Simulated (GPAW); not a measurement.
# S on a Se site in Cu2Se: the S K absorption edge

Aim: near-edge spectra at the defect, next to it and farther off in S on a Se site in Cu2Se.

Main program and level: GPAW 26.7.0; X-ray absorption from dipole matrix elements to empty bands, plane-wave PAW PBE.

Report form: the programs' logs are mostly left out.

## 1. Starting point

The cell holds 18 atoms: 1 S, 5 Se and 12 Cu. Cell: a = 7.106 Å, b = 7.106 Å, c = 7.106 Å, α = 120.0°, β = 70.5°, γ = 99.6°. It derives from Cu2Se. S on a Se site, neutral, in a 18-site supercell of Cu2Se.

Structure file:

```xyz
18
Lattice="2.9010 5.8020 2.9010 5.8020 -2.9010 -2.9010 -2.9010 5.8020 -2.9010" Properties=species:S:1:pos:R:3 pbc="T T T"
S     8.6848    2.8897   -0.0099
Se    2.9010    2.9010    0.0000
Se    2.9010    0.0000   -2.9010
Se    0.0000    2.9010   -2.9010
Se    2.9010    5.8020   -2.9010
Se    0.0000    5.8020    0.0000
Cu    4.3548    4.3474   -4.3307
Cu    4.3473    4.3715    1.4419
Cu    4.3515    1.4505   -1.4505
Cu    1.4505    4.3515   -1.4505
Cu    4.3265    7.2342   -1.4542
Cu    7.2460    4.3304   -1.4449
Cu   -1.4374    4.3391   -1.4555
Cu    1.4505    7.2525   -1.4505
Cu    1.4493    4.3328   -4.3540
Cu    1.4406    1.4428   -1.4539
Cu    4.3515    4.3515   -1.4505
Cu    7.2408    1.4662   -1.4187
```

## 2. Relaxation

The cell was built by hand, so its atoms are relaxed first: near-edge features follow bond lengths closely.

Input file relax.py:

```python
import numpy as np
from ase import Atoms
from ase.parallel import parprint, paropen
from gpaw import GPAW, PW, FermiDirac, Mixer, MixerDif, setup_paths
from ase.optimize import BFGS

atoms = Atoms('SSe5Cu12',
    cell=[[2.901009, 5.802018, 2.901009],
     [5.802018, -2.901009, -2.901009],
     [-2.901009, 5.802018, -2.901009]],
    scaled_positions=[[0.9966037, 0.9990367, 0.0009665],
     [0.5, 0.3333333, 0.1666667],
     [0, 0.6666667, 0.3333333],
     [0, 0.3333333, 0.6666667],
     [0.5, 0.6666667, 0.8333333],
     [0.5, 0, 0.5],
     [0.3767152, 0.9979873, 0.8715696],
     [0.8756204, 0.3338392, 0.0447516],
     [0.375, 0.6666667, 0.2083333],
     [0.375, 0.3333333, 0.5416667],
     [0.8709419, 0.6642116, 0.7080032],
     [0.8730985, 0.9986091, 0.3725728],
     [0.1246252, 0.0020805, 0.6242684],
     [0.625, 0.3333333, 0.7916667],
     [0.1230634, 0.6668194, 0.9571175],
     [0.1231941, 0.3325896, 0.2917773],
     [0.625, 0.6666667, 0.4583333],
     [0.6280747, 0.9949995, 0.1221229]],
    pbc=True)
atoms.calc = GPAW(legacy_gpaw=True, mode=PW(400, force_complex_dtype=True), xc='PBE', setups={},
    kpts={'size': (3, 3, 3), 'gamma': True}, occupations=FermiDirac(0.08),
    charge=0, mixer=Mixer(0.1, 5, 50), maxiter=150,
    convergence={'density': 0.0001, 'eigenstates': 1e-6}, txt='relax.txt')
steps = []
opt = BFGS(atoms, logfile='-')
opt.attach(lambda: steps.append([atoms.get_potential_energy(), float(np.linalg.norm(atoms.get_forces(), axis=1).max())]))
done = opt.run(fmax=0.06, steps=35)
out = dict(done=bool(done), steps=steps, frac=atoms.get_scaled_positions().tolist())
import json
with paropen('out.json', 'w') as f:
    json.dump(out, f)
```

Run with:

```bash
$ OMP_NUM_THREADS=1 mpirun -n 4 gpaw python relax.py
```

Run time: 7.6 min. Hardware: 4 MPI ranks of Arm Neoverse V1, shared host; peak memory 0.4 GiB; 30 min of CPU time.

In 7 steps the energy fell by 166 meV (energies extrapolated to zero smearing) and the largest force to 0.041 eV/Å. Atom 13 (Cu; the text counts from 1, the script from 0) is among those that moved most, by 0.12 Å.

## 3. The field without a hole

The ground state comes first: it tells whether the system has a gap, which decides how the excited electron is treated.

Input file scf.py:

```python
import numpy as np
from ase import Atoms
from ase.parallel import parprint, paropen
from gpaw import GPAW, PW, FermiDirac, Mixer, MixerDif, setup_paths
from gpaw.test import gen
setup_paths.insert(0, '.')
gen('S', name='nch1s', xcname='PBE', corehole=(1, 0, 0), write_xml=True)
from gpaw.mpi import world
world.barrier()

atoms = Atoms('SSe5Cu12',
    cell=[[2.901009, 5.802018, 2.901009],
     [5.802018, -2.901009, -2.901009],
     [-2.901009, 5.802018, -2.901009]],
    scaled_positions=[[0.9995508, 0.9997971, 0.9994301],
     [0.4990453, 0.3284452, 0.1652357],
     [0.9989771, 0.6667782, 0.3344897],
     [0.9978887, 0.3341482, 0.6682754],
     [0.4971423, 0.6695205, 0.8360848],
     [0.4990759, 0.9995655, 0.4997626],
     [0.3590855, 0.9994051, 0.878475],
     [0.8800201, 0.318057, 0.0411566],
     [0.3769736, 0.6644316, 0.2078958],
     [0.3753427, 0.3339023, 0.5413602],
     [0.8778656, 0.6802705, 0.7205108],
     [0.8798137, 0.9990473, 0.3563988],
     [0.1194157, 0.000804, 0.641733],
     [0.6244759, 0.3341378, 0.7919989],
     [0.1173349, 0.6823158, 0.9596074],
     [0.118967, 0.3166983, 0.2774146],
     [0.6247325, 0.6651144, 0.4567802],
     [0.6447679, 0.9976846, 0.1173891]],
    pbc=True)
atoms.calc = calc = GPAW(legacy_gpaw=True, mode=PW(400, force_complex_dtype=True), xc='PBE', setups={0: 'nch1s'},
    kpts={'size': (3, 3, 3), 'gamma': True}, occupations=FermiDirac(0.05),
    charge=0, mixer=Mixer(0.1, 5, 50), maxiter=150,
    convergence={'density': 0.0001, 'eigenstates': 1e-6}, txt='scf.txt')
energy = atoms.get_potential_energy() + calc.get_reference_energy()
ef = calc.get_fermi_level()
out = dict(energy=energy, fermi=ef, forces=atoms.get_forces().tolist())
parprint(f'all-electron energy {energy:.4f} eV, Fermi level {ef:.4f} eV')
ev = np.array([[calc.get_eigenvalues(k, s) for k in range(len(calc.get_ibz_k_points()))] for s in range(calc.get_number_of_spins())])
out['homo'], out['lumo'], out['counts'] = ev[ev < ef].max(), ev[ev > ef].min(), sorted(set((ev < ef).sum((0, 2)).tolist()))
out['filled'] = (ev[:, 0] < ef).sum(1).tolist()
import json
with paropen('out.json', 'w') as f:
    json.dump(out, f)
```

Run with:

```bash
$ OMP_NUM_THREADS=1 mpirun -n 4 gpaw python scf.py
```

Wall time 96 s (4 MPI ranks); peak memory 0.38 GiB.

The mesh shows no gap, so the system is treated as a metal and the core electron is put at the Fermi level (neutral cell).

## 4. Reference energy of the cell

The photon energy needs a difference of total energies, so the cell and mesh of the coming hole run are first run without a hole.

Edit scf.py of step 3 so:

```diff
@@ -34,3 +34,3 @@
 atoms.calc = calc = GPAW(legacy_gpaw=True, mode=PW(400, force_complex_dtype=True), xc='PBE', setups={0: 'nch1s'},
-    kpts={'size': (3, 3, 3), 'gamma': True}, occupations=FermiDirac(0.05),
+    kpts={'size': (2, 3, 3), 'gamma': True}, occupations=FermiDirac(0.1),
     charge=0, mixer=Mixer(0.1, 5, 50), maxiter=150,
```

Wall time 64 s (4 MPI ranks); peak memory 0.3 GiB; 4.2 min of CPU time.

Reference energy: -881696.616 eV with the cores included.

## 5. Spectrum with XCH, S atom 1

The holes are 7.1 Å apart. In GPAW the data set carries the hole's charge, so charge=0 means a charged cell and charge=-1 a neutral one. The excited electron is kept in the cell, where it fills the lowest empty states and screens the hole. After the field has converged, empty bands are computed with the density fixed and the dipole matrix elements are summed.

The absorber has 1 Cu at 2.38 Å, 4 Cu at 2.39 Å, 1 Cu at 2.40 Å and 2 Cu at 2.41 Å (cubic; the defect atom itself).

Input file xas.py:

```python
import numpy as np
from ase import Atoms
from ase.parallel import parprint, paropen
from gpaw import GPAW, PW, FermiDirac, Mixer, MixerDif, setup_paths
from gpaw.test import gen
setup_paths.insert(0, '.')
gen('S', name='fch1s', xcname='PBE', corehole=(1, 0, 1), write_xml=True)
from gpaw.mpi import world
world.barrier()

atoms = Atoms('SSe5Cu12',
    cell=[[2.901009, 5.802018, 2.901009],
     [5.802018, -2.901009, -2.901009],
     [-2.901009, 5.802018, -2.901009]],
    scaled_positions=[[0.9995508, 0.9997971, 0.9994301],
     [0.4990453, 0.3284452, 0.1652357],
     [0.9989771, 0.6667782, 0.3344897],
     [0.9978887, 0.3341482, 0.6682754],
     [0.4971423, 0.6695205, 0.8360848],
     [0.4990759, 0.9995655, 0.4997626],
     [0.3590855, 0.9994051, 0.878475],
     [0.8800201, 0.318057, 0.0411566],
     [0.3769736, 0.6644316, 0.2078958],
     [0.3753427, 0.3339023, 0.5413602],
     [0.8778656, 0.6802705, 0.7205108],
     [0.8798137, 0.9990473, 0.3563988],
     [0.1194157, 0.000804, 0.641733],
     [0.6244759, 0.3341378, 0.7919989],
     [0.1173349, 0.6823158, 0.9596074],
     [0.118967, 0.3166983, 0.2774146],
     [0.6247325, 0.6651144, 0.4567802],
     [0.6447679, 0.9976846, 0.1173891]],
    pbc=True)
atoms.calc = calc = GPAW(legacy_gpaw=True, mode=PW(400, force_complex_dtype=True), xc='PBE', setups={0: 'fch1s'},
    kpts={'size': (2, 3, 3), 'gamma': True}, occupations=FermiDirac(0.1),
    charge=-1, mixer=Mixer(0.1, 5, 50), maxiter=150,
    convergence={'density': 0.0001, 'eigenstates': 1e-6}, txt='scf.txt')
energy = atoms.get_potential_energy() + calc.get_reference_energy()
ef = calc.get_fermi_level()
out = dict(energy=energy, fermi=ef, forces=atoms.get_forces().tolist())
parprint(f'all-electron energy {energy:.4f} eV, Fermi level {ef:.4f} eV')
ev = np.array([[calc.get_eigenvalues(k, s) for k in range(len(calc.get_ibz_k_points()))] for s in range(calc.get_number_of_spins())])
out['homo'], out['lumo'], out['counts'] = ev[ev < ef].max(), ev[ev > ef].min(), sorted(set((ev < ef).sum((0, 2)).tolist()))
out['filled'] = (ev[:, 0] < ef).sum(1).tolist()

from ase.units import Ha
from gpaw.xas import dipole_matrix_elements
nb = int(calc.get_number_of_electrons() / 2) + 138
top, nb = nb, nb + 8 + nb // 12
nscf = calc.fixed_density(kpts={'size': (3, 3, 3), 'gamma': True}, nbands=nb,
    convergence={'bands': top, 'eigenstates': 1e-5}, maxiter=60, txt='nscf.txt')
cell = atoms.cell.array
ops = [cell.T @ U.T @ np.linalg.inv(cell.T) for U in nscf.wfs.kd.symmetry.op_scc]
E = np.arange(-6, 28, 0.1)
fwhm = np.interp(E, [4, 25], [0.9, 3.5])
Y, X, zero, highest = 0, 0, 1e9, 1e9
for spin in range(nscf.get_number_of_spins()):
    wfs = nscf.wfs
    A = dipole_matrix_elements(wfs.setups[0])
    eps = np.zeros((wfs.kd.nibzkpts, nb))
    d = np.zeros((3, A.shape[1], wfs.kd.nibzkpts, nb), complex)
    for kpt in wfs.kpt_u:
        if kpt.s == spin and 0 in kpt.P_ani:
            eps[kpt.k] = kpt.eps_n * Ha
            d[:, :, kpt.k] = (kpt.weight * wfs.nspins / 2) ** 0.5 * np.inner(A, kpt.P_ani[0])
    world.sum(eps)
    world.sum(d)
    T = np.einsum('amkn,bmkn->abkn', d, d.conj()).real
    T = sum(np.einsum('ai,ijkn,bj->abkn', R, T, R) for R in ops) / len(ops)
    empty = eps > ef
    zero, highest = min(zero, eps[empty].min()), min(highest, eps[:, top - 1].min())
    lines = [(eps, T, empty)] if spin == 0 else lines + [(eps, T, empty)]
for eps, T, empty in lines:
    f = np.einsum('aakn->akn', T).reshape(3, -1)
    x = eps.ravel() - zero
    w = np.interp(x, E, fwhm) / 2.35482
    g = np.exp(-0.5 * ((E[:, None] - x) / w) ** 2) / (w * (2 * np.pi) ** 0.5)
    Y = Y + (f * empty.ravel()) @ g.T
    X = X + (f * ~empty.ravel()) @ g.T
out.update(E=E.round(2).tolist(), xas=Y.tolist(), xes=X.tolist(), zero=zero, valid=highest - zero, nk=len(eps), nb=nb)
for i in range(0, len(E), 10):
    parprint(f'{E[i]:7.2f}', *(f'{v:10.3e}' for v in Y[:, i]))
import json
with paropen('out.json', 'w') as f:
    json.dump(out, f)
```

Run with:

```bash
$ OMP_NUM_THREADS=1 mpirun -n 4 gpaw python xas.py
```

Run time: 4.1 min. Hardware: 4 MPI ranks; peak memory 0.52 GiB; 17 min of CPU time.

The S K spectrum, S atom 1, excited-electron core hole (neutral cell) (energy from the lowest empty level; intensity scaled to a mean of 1 over the first 20 eV):

| E (eV) | isotropic | ε ∥ x | ε ∥ y |
| --- | --- | --- | --- |
| -2.0 | 0.00 | 0.00 | 0.00 |
| -1.5 | 0.00 | 0.00 | 0.00 |
| -1.0 | 0.00 | 0.01 | 0.00 |
| -0.5 | 0.08 | 0.09 | 0.06 |
| 0.0 | 0.40 | 0.40 | 0.39 |
| 0.5 | 0.80 | 0.83 | 0.76 |
| 1.0 | 1.22 | 1.29 | 1.12 |
| 1.5 | 1.19 | 1.21 | 1.18 |
| 2.0 | 1.06 | 1.08 | 1.04 |
| 2.5 | 1.72 | 1.68 | 1.82 |
| 3.0 | 2.52 | 2.42 | 2.74 |
| 3.5 | 2.88 | 2.85 | 2.93 |
| 4.0 | 2.16 | 2.22 | 2.04 |
| 4.5 | 1.18 | 1.23 | 1.06 |
| 5.0 | 1.11 | 1.21 | 0.89 |
| 5.5 | 1.06 | 1.04 | 1.09 |
| 6.0 | 0.97 | 0.87 | 1.16 |
| 6.5 | 1.03 | 1.00 | 1.10 |
| 7.0 | 1.03 | 1.07 | 0.97 |
| 7.5 | 0.89 | 0.91 | 0.85 |
| 8.0 | 0.72 | 0.71 | 0.75 |
| 8.5 | 0.64 | 0.64 | 0.65 |
| 9.0 | 0.63 | 0.64 | 0.61 |
| 9.5 | 0.60 | 0.60 | 0.60 |
| 10.0 | 0.58 | 0.56 | 0.61 |
| 10.5 | 0.64 | 0.63 | 0.67 |
| 11.0 | 0.81 | 0.82 | 0.79 |
| 11.5 | 1.00 | 1.02 | 0.95 |
| 12.0 | 1.11 | 1.12 | 1.09 |
| 12.5 | 1.11 | 1.10 | 1.13 |
| 13.0 | 1.04 | 1.03 | 1.07 |
| 13.5 | 0.96 | 0.96 | 0.96 |
| 14.0 | 0.89 | 0.90 | 0.87 |
| 14.5 | 0.84 | 0.84 | 0.82 |
| 15.0 | 0.78 | 0.78 | 0.79 |
| 15.5 | 0.73 | 0.72 | 0.76 |
| 16.0 | 0.69 | 0.68 | 0.71 |
| 16.5 | 0.66 | 0.66 | 0.66 |
| 17.0 | 0.65 | 0.66 | 0.61 |
| 17.5 | 0.65 | 0.67 | 0.60 |
| 18.0 | 0.66 | 0.68 | 0.63 |
| 18.5 | 0.68 | 0.69 | 0.68 |
| 19.0 | 0.70 | 0.69 | 0.71 |
| 19.5 | 0.71 | 0.70 | 0.73 |
| 20.0 | 0.71 | 0.71 | 0.73 |
| 20.5 | 0.72 | 0.72 | 0.73 |
| 21.0 | 0.74 | 0.74 | 0.74 |
| 21.5 | 0.76 | 0.76 | 0.77 |
| 22.0 | 0.80 | 0.79 | 0.81 |
| 22.5 | 0.83 | 0.83 | 0.85 |
| 23.0 | 0.85 | 0.85 | 0.86 |
| 23.5 | 0.85 | 0.84 | 0.85 |
| 24.0 | 0.82 | 0.82 | 0.81 |
| 24.5 | 0.77 | 0.77 | 0.76 |
| 25.0 | 0.72 | 0.72 | 0.72 |

Main maxima below 24 eV (height): 1.2 eV (1.30), 3.5 eV (2.88), 6.8 eV (1.05), 12.3 eV (1.12) and 23.1 eV (0.85). A K edge sees empty p states on the absorber.

The total-energy difference is 2484.49 eV. One term is added: -16.94 eV, since the hole is spin-paired here and a spin-polarised one costs that much less in the free atom (computed apart). The photon energy is then 2467.55 eV. The functional leaves an error of a few eV in such absolute values.

## 6. Cell without a hole, the energy reference

The absorbing element, whose data set is made anew, changes for the next run, so it gets a reference energy of its own.

Edit scf.py of step 4 so:

```diff
@@ -6,3 +6,3 @@
 setup_paths.insert(0, '.')
-gen('S', name='nch1s', xcname='PBE', corehole=(1, 0, 0), write_xml=True)
+gen('Cu', name='nch1s', xcname='PBE', corehole=(1, 0, 0), write_xml=True)
 from gpaw.mpi import world
@@ -33,3 +33,3 @@
     pbc=True)
-atoms.calc = calc = GPAW(legacy_gpaw=True, mode=PW(400, force_complex_dtype=True), xc='PBE', setups={0: 'nch1s'},
+atoms.calc = calc = GPAW(legacy_gpaw=True, mode=PW(400, force_complex_dtype=True), xc='PBE', setups={7: 'nch1s'},
     kpts={'size': (2, 3, 3), 'gamma': True}, occupations=FermiDirac(0.1),
```

Run with:

```bash
$ OMP_NUM_THREADS=1 mpirun -n 4 gpaw python scf.py
```

Wall time 68 s (4 MPI ranks); peak memory 0.31 GiB; 4.5 min of CPU time.

Reference energy: -881696.616 eV with the cores included.

## 7. Spectrum with XCH, Cu atom 8

The holes are 7.1 Å apart. The excited electron is kept in the cell, where it fills the lowest empty states and screens the hole. After the field has converged, empty bands are computed with the density fixed and the dipole matrix elements are summed.

The absorber has 1 S at 2.39 Å and 3 Se at 2.55 Å (distorted tetrahedral; 2.4 Å from the defect atom).

Edit xas.py of step 5 so:

```diff
@@ -6,3 +6,3 @@
 setup_paths.insert(0, '.')
-gen('S', name='fch1s', xcname='PBE', corehole=(1, 0, 1), write_xml=True)
+gen('Cu', name='fch1s', xcname='PBE', corehole=(1, 0, 1), write_xml=True)
 from gpaw.mpi import world
@@ -33,3 +33,3 @@
     pbc=True)
-atoms.calc = calc = GPAW(legacy_gpaw=True, mode=PW(400, force_complex_dtype=True), xc='PBE', setups={0: 'fch1s'},
+atoms.calc = calc = GPAW(legacy_gpaw=True, mode=PW(400, force_complex_dtype=True), xc='PBE', setups={7: 'fch1s'},
     kpts={'size': (2, 3, 3), 'gamma': True}, occupations=FermiDirac(0.1),
@@ -54,3 +54,3 @@
 E = np.arange(-6, 28, 0.1)
-fwhm = np.interp(E, [4, 25], [0.9, 3.5])
+fwhm = np.interp(E, [4, 25], [1.55, 3.5])
 Y, X, zero, highest = 0, 0, 1e9, 1e9
@@ -58,3 +58,3 @@
     wfs = nscf.wfs
-    A = dipole_matrix_elements(wfs.setups[0])
+    A = dipole_matrix_elements(wfs.setups[7])
     eps = np.zeros((wfs.kd.nibzkpts, nb))
@@ -62,5 +62,5 @@
     for kpt in wfs.kpt_u:
-        if kpt.s == spin and 0 in kpt.P_ani:
+        if kpt.s == spin and 7 in kpt.P_ani:
             eps[kpt.k] = kpt.eps_n * Ha
-            d[:, :, kpt.k] = (kpt.weight * wfs.nspins / 2) ** 0.5 * np.inner(A, kpt.P_ani[0])
+            d[:, :, kpt.k] = (kpt.weight * wfs.nspins / 2) ** 0.5 * np.inner(A, kpt.P_ani[7])
     world.sum(eps)
```

Run with:

```bash
$ OMP_NUM_THREADS=1 mpirun -n 4 gpaw python xas.py
```

Run time: 4.2 min. Hardware: 4 MPI ranks; peak memory 0.53 GiB.

The Cu K spectrum, Cu atom 8, excited-electron core hole (neutral cell) (energy from the lowest empty level; intensity scaled to a mean of 1 over the first 20 eV):

| E (eV) | isotropic | ε ∥ x | ε ∥ y | ε ∥ z |
| --- | --- | --- | --- | --- |
| -2.00 | 0.00 | 0.00 | 0.00 | 0.00 |
| -1.25 | 0.00 | 0.00 | 0.01 | 0.00 |
| -0.50 | 0.05 | 0.05 | 0.06 | 0.05 |
| 0.25 | 0.24 | 0.24 | 0.24 | 0.24 |
| 1.00 | 0.51 | 0.53 | 0.48 | 0.52 |
| 1.75 | 0.63 | 0.63 | 0.62 | 0.63 |
| 2.50 | 0.90 | 0.88 | 0.93 | 0.89 |
| 3.25 | 1.22 | 1.22 | 1.23 | 1.21 |
| 4.00 | 1.11 | 1.12 | 1.10 | 1.12 |
| 4.75 | 0.89 | 0.90 | 0.87 | 0.89 |
| 5.50 | 0.86 | 0.88 | 0.85 | 0.86 |
| 6.25 | 0.95 | 0.96 | 0.96 | 0.94 |
| 7.00 | 1.05 | 1.06 | 1.05 | 1.04 |
| 7.75 | 1.13 | 1.15 | 1.11 | 1.13 |
| 8.50 | 1.20 | 1.22 | 1.20 | 1.18 |
| 9.25 | 1.24 | 1.24 | 1.27 | 1.23 |
| 10.00 | 1.25 | 1.22 | 1.27 | 1.26 |
| 10.75 | 1.31 | 1.30 | 1.30 | 1.34 |
| 11.50 | 1.43 | 1.43 | 1.40 | 1.45 |
| 12.25 | 1.47 | 1.46 | 1.48 | 1.48 |
| 13.00 | 1.39 | 1.36 | 1.42 | 1.39 |
| 13.75 | 1.23 | 1.20 | 1.25 | 1.23 |
| 14.50 | 1.04 | 1.03 | 1.04 | 1.05 |
| 15.25 | 0.88 | 0.88 | 0.87 | 0.89 |
| 16.00 | 0.78 | 0.78 | 0.77 | 0.79 |
| 16.75 | 0.74 | 0.74 | 0.73 | 0.75 |
| 17.50 | 0.75 | 0.74 | 0.76 | 0.75 |
| 18.25 | 0.79 | 0.78 | 0.81 | 0.78 |
| 19.00 | 0.84 | 0.84 | 0.85 | 0.83 |
| 19.75 | 0.89 | 0.90 | 0.87 | 0.88 |
| 20.50 | 0.91 | 0.93 | 0.88 | 0.91 |
| 21.25 | 0.91 | 0.93 | 0.88 | 0.90 |
| 22.00 | 0.92 | 0.93 | 0.91 | 0.91 |
| 22.75 | 0.96 | 0.97 | 0.97 | 0.95 |
| 23.50 | 1.02 | 1.02 | 1.04 | 1.01 |
| 24.25 | 1.07 | 1.06 | 1.08 | 1.07 |
| 25.00 | 1.07 | 1.06 | 1.08 | 1.08 |

Main maxima below 24 eV (height): 3.4 eV (1.24) and 12.2 eV (1.47). 

The total-energy difference is 9010.38 eV. One term is added: -29.93 eV, since the hole is spin-paired here and a spin-polarised one costs that much less in the free atom (computed apart). The photon energy is then 8980.45 eV. The tabulated edge of the element is 8979 eV. The functional leaves an error of a few eV in such absolute values.

(Part 1 of 2 ends here.)

[Logs are printed without paths, hosts, clocks, repeated set-up lines and the standing remarks that a program may print on its own settings, such as how far it seeks lower states.]

[Hosts, paths, dates, database ids (printed as entryN), source tags and the programs' standing remarks are cut or masked in the printed files.]

[Lists of maxima count a maximum above −3 eV only where it reaches 4 % of the highest in the window and stands out from its surroundings by 2 % of it (1.5 % where it reaches 55 %); shoulders and weaker maxima are passed over, and of the rest the first, up to two pre-edge ones and the few strongest are named.]
